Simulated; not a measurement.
**Starting-point dependence of the GW gap of FeSi2 (Cmce)**

Aim: G0W0 for FeSi2 (Cmce) on several starting functionals, at one mesh, band count and screening cutoff.

Program: an electronic-structure code. Level of theory: G0W0 on several functionals, plane waves, PAW. Results are calculated unless marked as measured.

In doubt: one-shot GW on d or f shells is unsure, so the values of those runs are not to be relied on; masses and optical values from hybrid runs of this build are listed as unsure (step 4), which bears on the screening that GW takes from such a start.

## (1) Set-up

The structure is orthorhombic, space group Cmce (No. 64). Conventional cell: a = 9.863 Å, b = 7.791 Å, c = 7.833 Å, α = 90.00°, β = 90.00°, γ = 90.00°. Nearest to Fe lie 8 Si at 2.33 to 2.44 Å. Nearest to Fe lie 8 Si at 2.34 to 2.39 Å. Si has 4 Fe at 2.34 to 2.43 Å and 5 Si at 2.45 to 2.59 Å nearest. Si has 4 Fe at 2.33 to 2.44 Å and 5 Si at 2.50 to 2.59 Å nearest. Farther neighbours are not listed.

The cell and positions come from the Crystallography Open Database and are kept as given unless a step says otherwise. The default PAW set here is soft_2. Its files were made with PBE.

## (2) G0W0 on LDA

Now the one-shot GW correction: screening in the RPA, then the self-energy of the levels asked for.

This step: G0W0 on LDA, plane waves, PAW.

input.yaml

```yaml
crystal:
  lattice:
    - [4.9315, -3.8955, 0.0]
    - [4.9315, 3.8955, 0.0]
    - [0.0, 0.0, 7.833]
  atoms:
    - { symbol: Fe, position: [0.1914, 0.8086, 0.1851] }
    - { symbol: Fe, position: [0.3086, 0.6914, 0.6851] }
    - { symbol: Fe, position: [0.8086, 0.1914, 0.8149] }
    - { symbol: Fe, position: [0.6914, 0.3086, 0.3149] }
    - { symbol: Fe, position: [0.2146, 0.2146, 0.0] }
    - { symbol: Fe, position: [0.2854, 0.2854, 0.5] }
    - { symbol: Fe, position: [0.7854, 0.7854, 0.0] }
    - { symbol: Fe, position: [0.7146, 0.7146, 0.5] }
    - { symbol: Si, position: [0.3277, 0.4177, 0.2261] }
    - { symbol: Si, position: [0.1723, 0.0823, 0.7261] }
    - { symbol: Si, position: [0.4177, 0.3277, 0.7739] }
    - { symbol: Si, position: [0.0823, 0.1723, 0.2739] }
    - { symbol: Si, position: [0.6723, 0.5823, 0.7739] }
    - { symbol: Si, position: [0.8277, 0.9177, 0.2739] }
    - { symbol: Si, position: [0.5823, 0.6723, 0.2261] }
    - { symbol: Si, position: [0.9177, 0.8277, 0.7261] }
    - { symbol: Si, position: [0.8536, 0.4028, 0.0512] }
    - { symbol: Si, position: [0.6464, 0.0972, 0.5512] }
    - { symbol: Si, position: [0.4028, 0.8536, 0.9488] }
    - { symbol: Si, position: [0.0972, 0.6464, 0.4488] }
    - { symbol: Si, position: [0.1464, 0.5972, 0.9488] }
    - { symbol: Si, position: [0.3536, 0.9028, 0.4488] }
    - { symbol: Si, position: [0.5972, 0.1464, 0.0512] }
    - { symbol: Si, position: [0.9028, 0.3536, 0.5512] }
kpoints:
  mp_grid: { grid: [2, 2, 2] }
hamiltonian:
  xc: lda
scf:
  occupations: { method: fixed }
gw:
  n_empty_bands: 417
  ecut_chi: 72
  qp_bands: [v4, c4]
  qp_kpoints: band_edges
  screening: { model: contour_deformation }
```

Started as:

```sh
> dft run input.yaml --threads 24 --pin off --max-ram 82944MiB --backend cuda --events-out ev --progress --plain --runs-dir out --devices 1 --max-vram 78GiB
```

Numbers of over 12 decimals in the logs are rounded to 6 here.

The log of the run:

```text
GPUs: using 1 of 1 available (devices: 1).
Engine: dft, aarch64-unknown-linux-gnu
Pseudopotentials: kind: paw
Pseudopotential: Fe, paw, valence charge 16, recommended cutoff 420 eV (normal), Fe.paw
Pseudopotential: Si, paw, valence charge 4, recommended cutoff 420 eV (normal), Si.paw
Functional definition: SPW92
  exchange = slater_x
  correlation = pw_c
[...]
Crystal: 24 atoms, lattice volume = 300.954 Å³
Basis set: ecut = 420 eV, 5883 PW (Γ)
Bands: 120, of which v1, the nominal top of the filled ones, is band 96 counted from 1 (95 counted from 0)
Symmetry: 8 space group operations
Space group: Cmce (ITA 64), of the structure as read, at distance tolerance 6.7e-5 Å
k-points: 6 of 8
Non-local potential: Fe, projectors of the file, l = 0: 3, l = 1: 2, l = 2: 3, l = 3: 1
Non-local potential: Si, projectors of the file, l = 0: 2, l = 1: 2, l = 2: 2
PAW form: soft (Blöchl's): semilocal exchange-correlation on the pseudo side does not see the compensation charge
PAW frozen core: Fe, regenerated for the run's functional, and the local potential with it (the file was generated under x = pbe(κ = 0.804, μ = 0.219515), c = pbe(β = 0.066725))
PAW frozen core: Si, regenerated for the run's functional, and the local potential with it (the file was generated under x = pbe(κ = 0.804, μ = 0.219515), c = pbe(β = 0.066725))
PAW one-centre angular grid: Fe, 590 points (default); XC on 64 Gauss nodes
PAW one-centre angular grid: Si, 110 points (default); XC on 64 Gauss nodes
Initial density: superposition of atomic densities (neutral atoms: chi_scale 0, normalization atom), corrected by the library's trained network
Initial wavefunctions: pseudopotential atomic-orbital guess
[...]
Functional: x = slater, c = lda
SCF iter   1: F=—  HF=-45112.096979 eV  |F-HF|=—  |Δ(HF+E_count)|=         —  Δρ=1.75e-2  dr2=6.13e-1  ethr=1.77e-3  ⟨swp⟩=4.8  Hψ=2496  notcnv=0  defer=124
preconditioner: auto → Resta (q_TF=auto, 2.531 Å⁻¹)  ε∞=14.6  [insulator: Δε(μ)=0.749 eV  Ē_g=6.563 eV  n_scr=74 (ndim 8)  ℏωp=24.2 eV  f_vac=0.000  ε∞_Penn≈14.6]
SCF iter   2: F=—  HF=-45112.194818 eV  |F-HF|=—  |Δ(HF+E_count)|=   9.78e-2  Δρ=2.50e-2  dr2=1.80e0  ethr=3.19e-4  ⟨swp⟩=2.8  Hψ=1483  notcnv=0  defer=123  recentre
SCF iter   3: F=—  HF=-45112.031273 eV  |F-HF|=—  |Δ(HF+E_count)|=   1.64e-1  Δρ=8.19e-3  dr2=1.39e-1  ethr=3.19e-4  ⟨swp⟩=2.7  Hψ=958  notcnv=0  defer=110
SCF iter   4: F=—  HF=-45112.030539 eV  |F-HF|=—  |Δ(HF+E_count)|=   7.34e-4  Δρ=1.01e-2  dr2=3.23e-1  ethr=7.22e-5  ⟨swp⟩=2.5  Hψ=974  notcnv=0  defer=128  recentre
SCF iter   5: F=—  HF=-45112.017292 eV  |F-HF|=—  |Δ(HF+E_count)|=   1.32e-2  Δρ=3.22e-3  dr2=1.82e-2  ethr=7.22e-5  ⟨swp⟩=2.0  Hψ=833  notcnv=0  defer=130
SCF iter   6: F=—  HF=-45112.010170 eV  |F-HF|=—  |Δ(HF+E_count)|=   7.12e-3  Δρ=3.37e-4  dr2=2.47e-4  ethr=9.48e-6  ⟨swp⟩=2.0  Hψ=1119  notcnv=0  defer=132
[...]
SCF iter   8: F=—  HF=-45112.010110 eV  |F-HF|=—  |Δ(HF+E_count)|=   1.18e-5  Δρ=4.53e-5  dr2=6.20e-6  ethr=3.49e-8  ⟨swp⟩=2.7  Hψ=999  notcnv=0  defer=105
SCF iter   9: F=—  HF=-45112.010110 eV  |F-HF|=—  |Δ(HF+E_count)|=   2.45e-7  Δρ=2.47e-5  dr2=1.66e-6  ethr=3.23e-9  ⟨swp⟩=2.0  Hψ=866  notcnv=0  defer=105
SCF iter  10: F=-45112.010110 eV  HF=-45112.010110 eV  |F-HF|=5.51e-8  |Δ(HF+E_count)|=   1.34e-7  Δρ=5.10e-6  dr2=7.58e-8  ethr=5.21e-11  ⟨swp⟩=12.2  Hψ=3494  notcnv=0
SCF 1 converged in 10 iterations: F = -45112.010110 eV  dr2 = 7.58e-8
  greatest PAW one-centre occupation: 1.001 electrons in one spin orbital (limit 2), on the Fe atom at site 6 (counted from 0), in its partial waves of l = 1
[...]
NSCF: frozen V_eff on 6 k-points
the band table was solved once the SCF had ended and its energy, with any forces and stress, was formed, with the checks that follow a solve (2859 applications of the Hamiltonian). They found nothing against the state; the energy, forces and stress were not computed again (output.eigenvalues in the input reference)
[...]
NSCF: frozen V_eff on 6 k-points
G₀W₀ screening: q 1/6
[... further progress lines ...]
[...]
NSCF: frozen V_eff on 1 k-points
[...]
NSCF: frozen V_eff on 1 k-points
SCF converged after 10 iterations
Free energy (F): -45112.010110 eV
[...]
--- G₀W₀: contour deformation, 7 samples at zero and on the imaginary axis and 1 off it, 8 q-points, 417 empty bands' worth ---
  eigenvalues of the whole cell's RPA ε∞ on this k-mesh (on a slab, of 1 + 4πα/V) = 25.8914, 26.2366, 27.1241; static W/v taken at q = 0 is 0.037848
  bands read: the sum over 513 bands ends inside a degenerate multiplet in 4 slots, whose members it reads at an even weight; the widest, k=1: bands 513 to 514 (counted from 1) at 1/2 each
  gw.qp_kpoints: band_edges: 6 of 6 stored k-points solved, in 1 pass; an edge of the gap read off the rows below is read off those points alone
    ik  band        ε_KS         Σx   Σc(E_QP)       V_xc       Z   E_QP_lin       E_QP  E_QP is
     0    93     12.5578   -33.1155     5.3908   -28.7419  0.6516    13.5451    13.5749  root
     0    94     12.7658   -30.2337     4.1082   -27.0873  0.6756    13.7081    13.7277  root
     0    95     12.8113   -32.0906     5.0075   -28.0518  0.6661    13.7574    13.7802  root
     0    96     12.8950   -24.2420     2.2322   -22.7641  0.7153    13.6413    13.6493  root
     0    97     13.8505   -23.2294    -3.1098   -27.5573  0.6921    15.1184    15.0686  root
     0    98     13.9312   -26.0037    -3.1095   -30.4397  0.6755    15.3271    15.2577  root
     0    99     14.0926   -22.7446    -2.9728   -26.8371  0.6932    15.2561    15.2124  root
     0   100     14.1422   -17.0903    -3.4095   -21.3751  0.7222    15.0418    15.0175  root
     1    93     12.7479   -30.4953     4.0329   -27.4540  0.6731    13.7191    13.7394  root
     1    94     12.7479   -30.4953     4.0329   -27.4540  0.6731    13.7191    13.7394  root
     1    95     12.9539   -29.3657     3.6921   -26.6132  0.6863    13.8774    13.8936  root
     1    96     12.9539   -29.3657     3.6921   -26.6132  0.6863    13.8774    13.8936  root
     1    97     13.8484   -23.9881    -2.8275   -28.0337  0.6890    15.1148    15.0665  root
     1    98     13.8484   -23.9881    -2.8275   -28.0337  0.6890    15.1148    15.0665  root
     1    99     14.3499   -21.7038    -2.9675   -25.7345  0.7013    15.4527    15.4131  root
     1   100     14.3499   -21.7038    -2.9675   -25.7345  0.7013    15.4527    15.4131  root
     2    93     12.6790   -26.8743     3.2083   -24.5094  0.6940    13.5086    13.5224  root
     2    94     12.6790   -26.8743     3.2083   -24.5094  0.6940    13.5086    13.5224  root
     2    95     12.8162   -29.3346     4.0506   -26.1829  0.6806    13.6980    13.7152  root
     2    96     12.8162   -29.3346     4.0506   -26.1829  0.6806    13.6980    13.7152  root
     2    97     13.9780   -23.7912    -3.0604   -28.0774  0.6887    15.2571    15.2037  root
     2    98     13.9780   -23.7912    -3.0604   -28.0774  0.6887    15.2571    15.2037  root
     2    99     14.0741   -22.9531    -2.7693   -26.8475  0.6950    15.2421    15.1992  root
     2   100     14.0741   -22.9531    -2.7693   -26.8475  0.6950    15.2421    15.1992  root
[...]
5    93     12.5755   -29.4831     4.0701   -26.3405  0.6726    13.4824    13.5029  root
     5    94     12.5755   -29.4831     4.0701   -26.3405  0.6726    13.4824    13.5029  root
     5    95     12.8302   -33.2445     5.2002   -29.0663  0.6591    13.8269    13.8523  root
     5    96     12.8302   -33.2445     5.2002   -29.0663  0.6591    13.8269    13.8523  root
     5    97     13.9617   -23.7824    -3.1138   -28.1187  0.6870    15.2381    15.1842  root
     5    98     13.9617   -23.7824    -3.1138   -28.1187  0.6870    15.2381    15.1842  root
     5    99     14.1779   -22.9644    -2.7639   -26.8515  0.6971    15.3434    15.3011  root
     5   100     14.1779   -22.9644    -2.7639   -26.8515  0.6971    15.3434    15.3011  root
```

Run time: 5.9 s. Hardware: 1 × NVIDIA GB200 (shared by 2 runs) with 24 threads of Arm Neoverse V2, shared host; peak memory 1.7 GiB; 17 s of CPU time.

In the SCF lines HF is the Harris–Foulkes energy and dr2 the Hartree energy of the density residual, in eV; the loop may stop once dr2 is under the threshold and the program's other checks hold. Hψ counts applications of the Hamiltonian.

This step gave:

| Quantity | Value |
| --- | --- |
| bands summed | 513 |
| RPA ε∞ on this mesh (eigenvalues) | 25.89, 26.24, 27.12 |
| plane waves in the screening matrix | 417 |
| q-points in the mesh | 8 |
| G0W0 gap on the mesh | 1.124 eV |
| k of the valence top | 0, 0, -0.5 |
| k of the conduction bottom | 0, 0, 0 |
| starting gap on the mesh | 0.6791 eV |
| Z at the valence top | 0.6863 |
| Z at the conduction bottom | 0.7222 |
| least direct G0W0 gap on the computed points | 1.173 eV |

The gap on the mesh goes from 0.68 eV to 1.12 eV, a correction of +0.44 eV, though a band edge has moved to another state.

## (3) G0W0 on r2SCAN

The same correction from a different start measures what one shot leaves open.

This step: G0W0 on r2SCAN, plane waves, PAW.

Edit input.yaml of step 2 so:

```diff
@@ -33,3 +33,3 @@
 hamiltonian:
-  xc: lda
+  xc: r2scan
 scf:
```

The log of the run:

```text
GPUs: using 1 of 1 available (devices: 1).
[...]
Crystal: 24 atoms, lattice volume = 300.954 Å³
Basis set: ecut = 500 eV, 7647 PW (Γ), exchange–correlation on 192×192×240 points (64 copies of the dense FFT grid, shifted against one another)
Bands: 120, of which v1, the nominal top of the filled ones, is band 96 counted from 1 (95 counted from 0)
[... 1 set-up line as in the run before ...]
[...]
k-points: 6 of 8
[...]
SCF iter   1: F=—  HF=-46118.077909 eV  |F-HF|=—  |Δ(HF+E_count)|=         —  Δρ=1.19e-2  dr2=1.96e-1  dr2_τ=7.04e-1  ethr=1.77e-3  ⟨swp⟩=4.5  Hψ=2566  notcnv=0  defer=116
[...]
SCF iter   6: F=—  HF=-46118.832433 eV  |F-HF|=—  |Δ(HF+E_count)|=   9.59e-4  Δρ=6.83e-4  dr2=1.10e-3  dr2_τ=7.87e-5  ethr=9.82e-6  ⟨swp⟩=2.3  Hψ=1059  notcnv=0  defer=132
[...]
SCF iter   9: F=—  HF=-46118.832644 eV  |F-HF|=—  |Δ(HF+E_count)|=   2.27e-6  Δρ=4.77e-5  dr2=5.45e-6  dr2_τ=4.02e-8  ethr=3.10e-8  ⟨swp⟩=2.0  Hψ=834  notcnv=0  defer=105
[...]
SCF iter  11: F=-46118.832644 eV  HF=-46118.832644 eV  |F-HF|=2.77e-9  |Δ(HF+E_count)|=   4.65e-8  Δρ=1.90e-6  dr2=1.36e-8  dr2_τ=4.65e-10  ethr=5.21e-11  ⟨swp⟩=13.2  Hψ=3437  notcnv=0
SCF 1 converged in 11 iterations: F = -46118.832644 eV  dr2 = 1.36e-8
[...]
NSCF: frozen V_eff on 6 k-points
[...]
SCF converged after 11 iterations
[...]
0    93     12.6306   -29.7042     3.9184   -26.6987  0.6851    13.5276    13.5435  root
     0    94     12.8430   -32.4273     5.2710   -28.1165  0.6767    13.7830    13.8031  root
     0    95     12.8806   -30.7777     4.4024   -27.2954  0.6856    13.7846    13.8007  root
     0    96     13.0286   -24.0787     2.1746   -22.5941  0.7267    13.7129    13.7186  root
     0    97     14.2704   -23.1140    -3.3701   -27.5509  0.6996    15.3658    15.3373  root
     0    98     14.3514   -25.6066    -3.3197   -30.0976  0.6850    15.5582    15.5227  root
     0    99     14.4260   -22.7584    -2.9828   -26.7300  0.7028    15.4428    15.4147  root
     0   100     14.4865   -17.4080    -3.4527   -21.6165  0.7300    15.2554    15.2423  root
[...]
5    97     14.3639   -23.4565    -3.3100   -27.8330  0.6962    15.4592    15.4304  root
     5    98     14.3639   -23.4565    -3.3100   -27.8330  0.6962    15.4592    15.4304  root
     5    99     14.5163   -22.9902    -2.8196   -26.8031  0.7063    15.5379    15.5095  root
     5   100     14.5163   -22.9902    -2.8196   -26.8031  0.7063    15.5379    15.5095  root
```

Wall time 5.8 s (1 × NVIDIA GB200 (shared by 2 runs) with 24 threads); peak memory 2.7 GiB.

This step gave:

| Item | Value |
| --- | --- |
| bands summed | 513 |
| RPA ε∞ on this mesh (eigenvalues) | 21.18, 21.87, 21.97 |
| plane waves in the screening matrix | 417 |
| q-points in the mesh | 8 |
| G0W0 gap on the mesh | 1.302 eV |
| k of the valence top | -0.5, -0.5, 0 |
| k of the conduction bottom | 0, 0, 0 |
| starting gap on the mesh | 0.9668 eV |
| Z at the valence top | 0.6650 |
| Z at the conduction bottom | 0.7300 |
| least direct G0W0 gap on the computed points | 1.398 eV |

Against the run with 2×2×2 mesh, 417 empty bands, screening to 72 eV on LDA, the gap moves by +0.18 eV, while the start moved by +0.29 eV.

## (4) G0W0 on HSE06

This step: G0W0 on HSE06, plane waves, PAW.

Edit input.yaml of step 3 so:

```diff
@@ -33,3 +33,3 @@
 hamiltonian:
-  xc: r2scan
+  xc: hse06
 scf:
```

The log of the run:

```text
GPUs: using 1 of 1 available (devices: 1).
[...]
davidson cushion auto → on  (no smearing: the cushion is to keep the highest requested band from converging to the state above it; pin scf.eigensolver.cushion to override)
[...]
Crystal: 24 atoms, lattice volume = 300.954 Å³
Basis set: ecut = 420 eV, 5883 PW (Γ)
Bands: 120, of which v1, the nominal top of the filled ones, is band 96 counted from 1 (95 counted from 0)
[... 1 set-up line as in the run before ...]
[...]
k-points: 6 of 8
[...]
0    98     14.7088   -21.9016    -3.8270   -26.5574  0.7259    15.5471    15.5375  root
     0    99     14.7313   -24.4519    -3.6058   -29.0162  0.7142    15.7036    15.6897  root
     0   100     14.8157   -16.8931    -3.6806   -21.1386  0.7527    15.3845    15.3806  root
[...]
5    97     14.7195   -22.0852    -2.9833   -25.9384  0.7348    15.5985    15.5894  root
     5    98     14.7195   -22.0852    -2.9833   -25.9384  0.7348    15.5985    15.5894  root
     5    99     14.7364   -21.5677    -3.5128   -25.8946  0.7292    15.5594    15.5504  root
     5   100     14.7364   -21.5677    -3.5128   -25.8946  0.7292    15.5594    15.5504  root
```

It took 25 s on 1 × NVIDIA GB200 (shared by 2 runs) with 24 threads; peak memory 2.6 GiB.

Numbers from this step:

```yaml
bands_summed: 513
rpa_eps_infinity_on_this_mesh_eigenvalues: 15.30, 15.83, 16.17
plane_waves_in_the_screening_matrix: 417
g0w0_gap_on_the_mesh: 1.819 eV
k_of_the_valence_top: 0, 0, -0.5
k_of_the_conduction_bottom: 0, 0, 0
starting_gap_on_the_mesh: 1.620 eV
least_direct_g0w0_gap_on_the_computed_points: 1.846 eV
```

Against the run with 2×2×2 mesh, 417 empty bands, screening to 72 eV on r2SCAN, the gap moves by +0.52 eV, while the start moved by +0.65 eV.

## (5) Side by side

All on the 2×2×2 mesh with 417 empty bands and screening to 72 eV. Times are wall times on 1 × NVIDIA GB200 (shared by 2 runs) with 24 threads of Arm Neoverse V2, shared host, good to a factor of about two.

| start | starting gap (eV) | shift (eV) | G0W0 gap (eV) | RPA ε∞ (harmonic mean) | Z (valence, conduction) | time |
| --- | --- | --- | --- | --- | --- | --- |
| LDA | 0.68 | +0.44 | 1.12 | 26.41 | 0.69, 0.72 | 5.9 s |
| r2SCAN | 0.97 | +0.34 | 1.30 | 21.66 | 0.66, 0.73 | 5.8 s |
| HSE06 | 1.62 | +0.20 | 1.82 | 15.76 | 0.75, 0.75 | 25 s |

How the two edges are built up, in eV (the quasiparticle level is the starting level plus Σx plus Σc less Vxc):

| run | edge | start | Σx | Σc | Vxc | Z | QP |
| --- | --- | --- | --- | --- | --- | --- | --- |
| LDA | valence top | 12.95 | -29.37 | 3.69 | -26.61 | 0.69 | 13.89 |
| LDA | conduction bottom | 14.14 | -17.09 | -3.41 | -21.38 | 0.72 | 15.02 |
| r2SCAN | valence top | 12.89 | -34.61 | 5.57 | -30.09 | 0.67 | 13.94 |
| r2SCAN | conduction bottom | 14.49 | -17.41 | -3.45 | -21.62 | 0.73 | 15.24 |
| HSE06 | valence top | 12.59 | -24.85 | 2.43 | -23.39 | 0.75 | 13.56 |
| HSE06 | conduction bottom | 14.82 | -16.89 | -3.68 | -21.14 | 0.75 | 15.38 |

For a hybrid start, Vxc holds its share of exact exchange. Where G0W0 reorders the edges (LDA, r2SCAN and HSE06), the two states listed lie further apart at the start than the starting gap.

## (6) Outcome

```
G0W0@LDA     : 1.12 eV (start 0.68 eV)
G0W0@r2SCAN  : 1.30 eV (start 0.97 eV)
G0W0@HSE06   : 1.82 eV (start 1.62 eV)
known limits : not at the basis limit; mesh may overstate the screening; no spin polarisation; d states lean on the start; coarse k mesh
```

The starting gaps span 0.94 eV and the G0W0 gaps 0.70 eV. Between LDA and HSE06, 0.70 eV of the 0.94 eV survives, 74 %. HSE06 screens less than LDA (ε∞ 15.76 against 26.41). Of the 0.70 eV by which its G0W0 gap is higher, the correlation part gives +0.99 eV, and exchange with the one-particle terms, which follow the orbitals, −0.30 eV. The smallest correction, +0.20 eV, is on HSE06, the start nearest to reproducing itself. Bands and cutoff are finite, so the gap is not at the basis limit. The miss can reach some tenths of an eV and take either sign; the mesh is an error of its own. The 2×2×2 mesh is coarse for this cell (its supercell is 13 Å along the shortest edge). The RPA ε∞ on it, from the LDA start, is 25.89, 26.24 and 27.12; such meshes misread the long-range screening, most where the gap is narrow. For the LDA start: The RPA ε∞ on this mesh reaches over 25; with a narrow direct gap a coarse mesh can overstate it, and the correction is then too small. The runs have no spin polarisation. For a closed low-spin shell that is the natural state; where a d or f shell is open it is a constraint, and the gap is then not the crystal's own. With d states at the gap, one-shot GW leans hard on its start.

[Paths, hosts, dates, memory and timing lines, banners, echoed tables and standing remarks are left out of the program output.]

[Logs are printed without paths, hosts, clocks, repeated set-up lines and the standing remarks that a program may print on its own settings, such as how far it seeks lower states.]

[Runs of the session that timed out or met a known fault of the program may be left out.]

[Cells called generated may have been cut or substituted from an entry of the Crystallography Open Database or the Materials Project.]

[Hosts, paths, dates, database ids (printed as entryN), source tags and the programs' standing remarks are cut or masked in the printed files.]
